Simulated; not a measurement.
# Resistance per length and RC delay of a 3 nm single-crystal CoSn line along the c axis at 300 K

## What is wanted

A candidate metal for the narrowest interconnects is judged by the resistance of a thin line, which can be far from what its bulk resistivity suggests. This memo estimates the resistance per micrometre and the RC delay of a square CoSn line with the current along c. The line is a single crystal at 300 K, and its four walls scatter diffusely.

| quantity | symbol | value | unit | origin |
| --- | --- | --- | --- | --- |
| bulk phonon-limited resistivity at 300 K along the c axis | $\rho_0$ | 4.094 | µΩ cm | computed [1] |
| product of resistivity and mean free path along the c axis, from the Fermi surface alone (constant mean free path) | $\rho_0\lambda$ | 5.767 | 10⁻¹⁶ Ω m² | computed [1] |
| side of the square section | $w$ | 3 | nm | chosen condition |
| capacitance per length of the line | $c$ | 0.15 | fF/µm | chosen condition |
| length of the line | $L$ | 20 | µm | chosen condition |
| meshes of the full calculation: k mesh of the density; phonon wavevectors solved; fine mesh of the Fermi-surface sums (the scattering mesh) | $\text{meshes}$ | 9×9×9; 3×3×3; 12×12×12 | – | computed [1] |
| change of the reference for this section from the next coarser mesh (it doesn't bound the error) | $\delta_{sec}$ | 14 | % | computed [1] |
| mass-enhancement coupling constant | $\lambda_{ep}$ | 0.171 | – | computed [1] |
| transport coupling constant, mean of the axes | $\lambda_{tr}$ | 0.179 | – | computed [1] |

[1] Computed: unnamed code, DFT PBE, scalar-relativistic, plane waves, PAW.

## Model

In Chambers' picture an electron that left a diffuse wall a path $d$ ago has regained only the share $1-e^{-d/\lambda}$ of its bulk drift. Take a section wide against the mean free path $\lambda$, with walls normal to $x$ and $y$ and the wire along $z$. For the electrons leaving a wall normal to $x$, the missing drift adds up to

$$\int_0^\infty \exp\!\left(-\frac{x\,|\mathbf v|}{|v_x|\lambda}\right)dx=\lambda\,\frac{|v_x|}{|\mathbf v|}.$$

Each state leaves one wall of each pair. If corners are neglected and the small loss of conductivity is written as a gain of resistivity,

$$\rho\approx\rho_0+g\,\frac{\rho_0\lambda}{w},\qquad g=\left\langle\frac{|v_x|+|v_y|}{|\mathbf v|}\right\rangle .$$

The average runs over the Fermi surface, each state weighted by its share of the bulk current, $v_z^2/|\mathbf v|$ for a constant mean free path.

The model now assumes a spherical Fermi surface, for which $g=3/4$. This is the square-section case of $\rho\approx\rho_0[1+\tfrac{3}{16}(1-p)\lambda S/A]$, with perimeter $S$, area $A$, $S/A=4/w$ and specular fraction $p=0$.

Since $\lambda_{ep}$ and $\lambda_{tr}$ are close, the path between single collisions and the transport path nearly coincide, and one $\lambda$ can stand for both. That all states share this $\lambda$ remains an assumption of the model.

## Resistivity of the line

The bulk mean free path is

$$\lambda=\frac{\rho_0\lambda}{\rho_0}=\frac{5.767\times10^{-16}\ \Omega\,\mathrm{m^2}}{4.094\times10^{-8}\ \Omega\,\mathrm{m}}=14.09\ \mathrm{nm},$$

so the reduced width is

$$\kappa=\frac{w}{\lambda}=\frac{3.000}{14.09}=0.2129.$$

The wide-wire formula gives a surface term of

$$\Delta\rho=\frac34\,\frac{5.767\times10^{-16}\ \Omega\,\mathrm{m^2}}{3.000\times10^{-9}\ \mathrm{m}}=14.4\ \mu\Omega\,\mathrm{cm},$$

$$\rho_{wide}=4.094+14.4=18.5\ \mu\Omega\,\mathrm{cm}.$$

The line is much narrower than the mean free path, so this formula is outside its range and the average over the whole section is needed:

$$\frac{\sigma}{\sigma_0}=1-\left\langle 3\cos^2\theta\;e^{-P/(\lambda\sin\theta)}\right\rangle .$$

Here $\theta$ is the angle from the wire axis and $P$ the distance to the wall in the plane of the section. At azimuth $\varphi$ between 0 and $\pi/4$, the share of points with a distance greater than $P$ is $(1-P\cos\varphi/w)(1-P\sin\varphi/w)$, up to $P=w/\cos\varphi$. Minus its derivative is the distribution of $P$. The exponential is averaged over that distribution, then over fine grids in $\varphi$ and in $\theta$ from 0 to $\pi/2$, with weight $\sin\theta$. The result depends on $\kappa$ alone.

Chambers' ratio for a square section with diffuse walls (pure mathematics):

| κ = w/λ | ρ/ρ₀ |
| --- | --- |
| 0.100 | 10.4 |
| 0.200 | 5.77 |
| 0.300 | 4.20 |
| 0.500 | 2.91 |
| 0.700 | 2.35 |
| 1 | 1.93 |
| 1.50 | 1.60 |
| 2 | 1.44 |
| 3 | 1.28 |
| 5 | 1.16 |
| 7 | 1.11 |

At $\kappa=0.2129$ the numerical average gives $\rho/\rho_0=5.49$. With a pocket calculator, interpolate $\kappa(\rho/\rho_0-1)$, which is about 0.95 at $\kappa=0.2$ and 0.96 at $\kappa=0.3$; this returns the ratio to about a per cent. Then

$$\rho_{Ch}=4.094\times5.49=22.5\ \mu\Omega\,\mathrm{cm}.$$

Because that product hardly changes, the surface part is set by $\rho_0\lambda/w$. The bulk resistivity is not yet converged in the scattering mesh, but an error of 20 % in it, at fixed $\rho_0\lambda$, would move $\rho_{Ch}$ by only about 4 %.

## Resistance and delay

$$\frac{R}{L}=\frac{\rho_{Ch}}{w^2}=\frac{2.250\times10^{-7}\ \Omega\,\mathrm m}{9.000\times10^{-18}\ \mathrm{m^2}}\times10^{-6}\ \frac{\mathrm m}{\mu\mathrm m}=25000\ \Omega/\mu\mathrm m$$

A distributed line driven by a step reaches half its swing after $0.38\,RC$. Both $R$ and $C$ grow with length, hence

$$t_{50}=0.38\,\frac RL\,c\,L^2=0.38\times25000\times0.1500\times10^{-15}\times20^2\ \mathrm s=570\ \mathrm{ps}.$$

| quantity | by hand | reference | unit | hand value less reference |
| --- | --- | --- | --- | --- |
| wire resistivity, Chambers' average | 22.5 | 10.9 (a) | µΩ cm | +11.6 (+106 %) |
| wire resistivity, wide-wire formula | 18.5 | 10.9 (a) | µΩ cm | +7.60 (+70 %) |

(a) Full calculation, as in [1].

## The answer and its doubt

The reference is a fuller calculation, not a measurement: it solves the wire on the computed Fermi surface, each state with its own velocity and scattering rate. It puts the resistivity at about half the Chambers estimate. Resistance and delay are both proportional to resistivity, so the better planning values are roughly **12 kΩ/µm and a little under 300 ps**, uncertain by tens of per cent. The spherical model's 25 kΩ/µm and 570 ps are too pessimistic for this metal.

The reference converges slowly for thin sections: the last refinement of its mesh changed it by 14 %, which does not bound its error. Even if it were raised by 30 %, to about 14 µΩ cm, most of the miss would remain. The wide-wire formula lands nearer only because it understates the wall scattering of its own spherical model at this width.

Both calculations use bulk bands, although the line is only a few unit cells across. Grain boundaries, roughness and a liner that takes part of the section would raise the resistance of a real line. The driver and the load add to the delay.

To do better, the thin-wire calculation should be repeated on denser scattering meshes, and $g$ evaluated on a dense Fermi-surface mesh, which needs band velocities but no phonons. The decisive measurement is the resistance of single-crystal lines along c at several widths.

## What the miss says about CoSn

The main cause is the direction of the electron velocities. The full calculation shows that they run mostly along c, with a root-mean-square component nearly four times that along either direction across it. Cobalt forms kagome nets in CoSn, with bands that are nearly flat in the plane, and crystals are known to conduct better along c than across it. Electrons that run mainly along the wire meet its walls less often, so at a given $\rho_0\lambda$ along c the factor $g$ lies below the spherical 3/4. The sign is therefore right.

The size can be judged from the excess over the bulk resistivity, which is 18.4 µΩ cm in the Chambers estimate and 6.8 µΩ cm in the reference. Scaling the spherical 3/4 by the ratio of the two gives a $g$ of about 0.3; setting the reference's excess equal to $g\,\rho_0\lambda/w$ gives a little more. So $g$ is roughly 0.3 to 0.4, about half the spherical value. That range is an inference from the miss.

A spread of mean free paths unrelated to direction would not help. A state contributes in proportion to $\lambda(1-e^{-d/\lambda})$, which bends downward as $\lambda$ grows. At fixed bulk conductivity, such a spread therefore lowers the conductivity of the wire and raises its resistance, which is the wrong sign.

At this width the surface term outweighs the bulk one, so $\rho_0$ is a poor guide to rank. For CoSn along c even $\rho_0\lambda$ undersells the metal; the quantity to compare between candidates is $g\,\rho_0\lambda$.

Wall times in the study that this comes from, which may hold more runs than are used here (PBE, CoSn, 6 atoms, cutoff 420 eV), all on 1 × NVIDIA GB200 (shared by up to 2 runs) with 16 threads of Arm Neoverse V2, shared host:

| run | k-mesh | q-mesh | dense mesh | runs | wall time |
| --- | --- | --- | --- | --- | --- |
| cell relaxation | 6×6×6 | – | – | 2 | 3.9 to 4.2 s each |
| DFPT phonons and electron-phonon coupling | 9×9×9 | 3×3×3 | 12×12×12 | 1 | 2.1 min |

[Starting structures of one or more of these runs were taken from the Materials Project.]
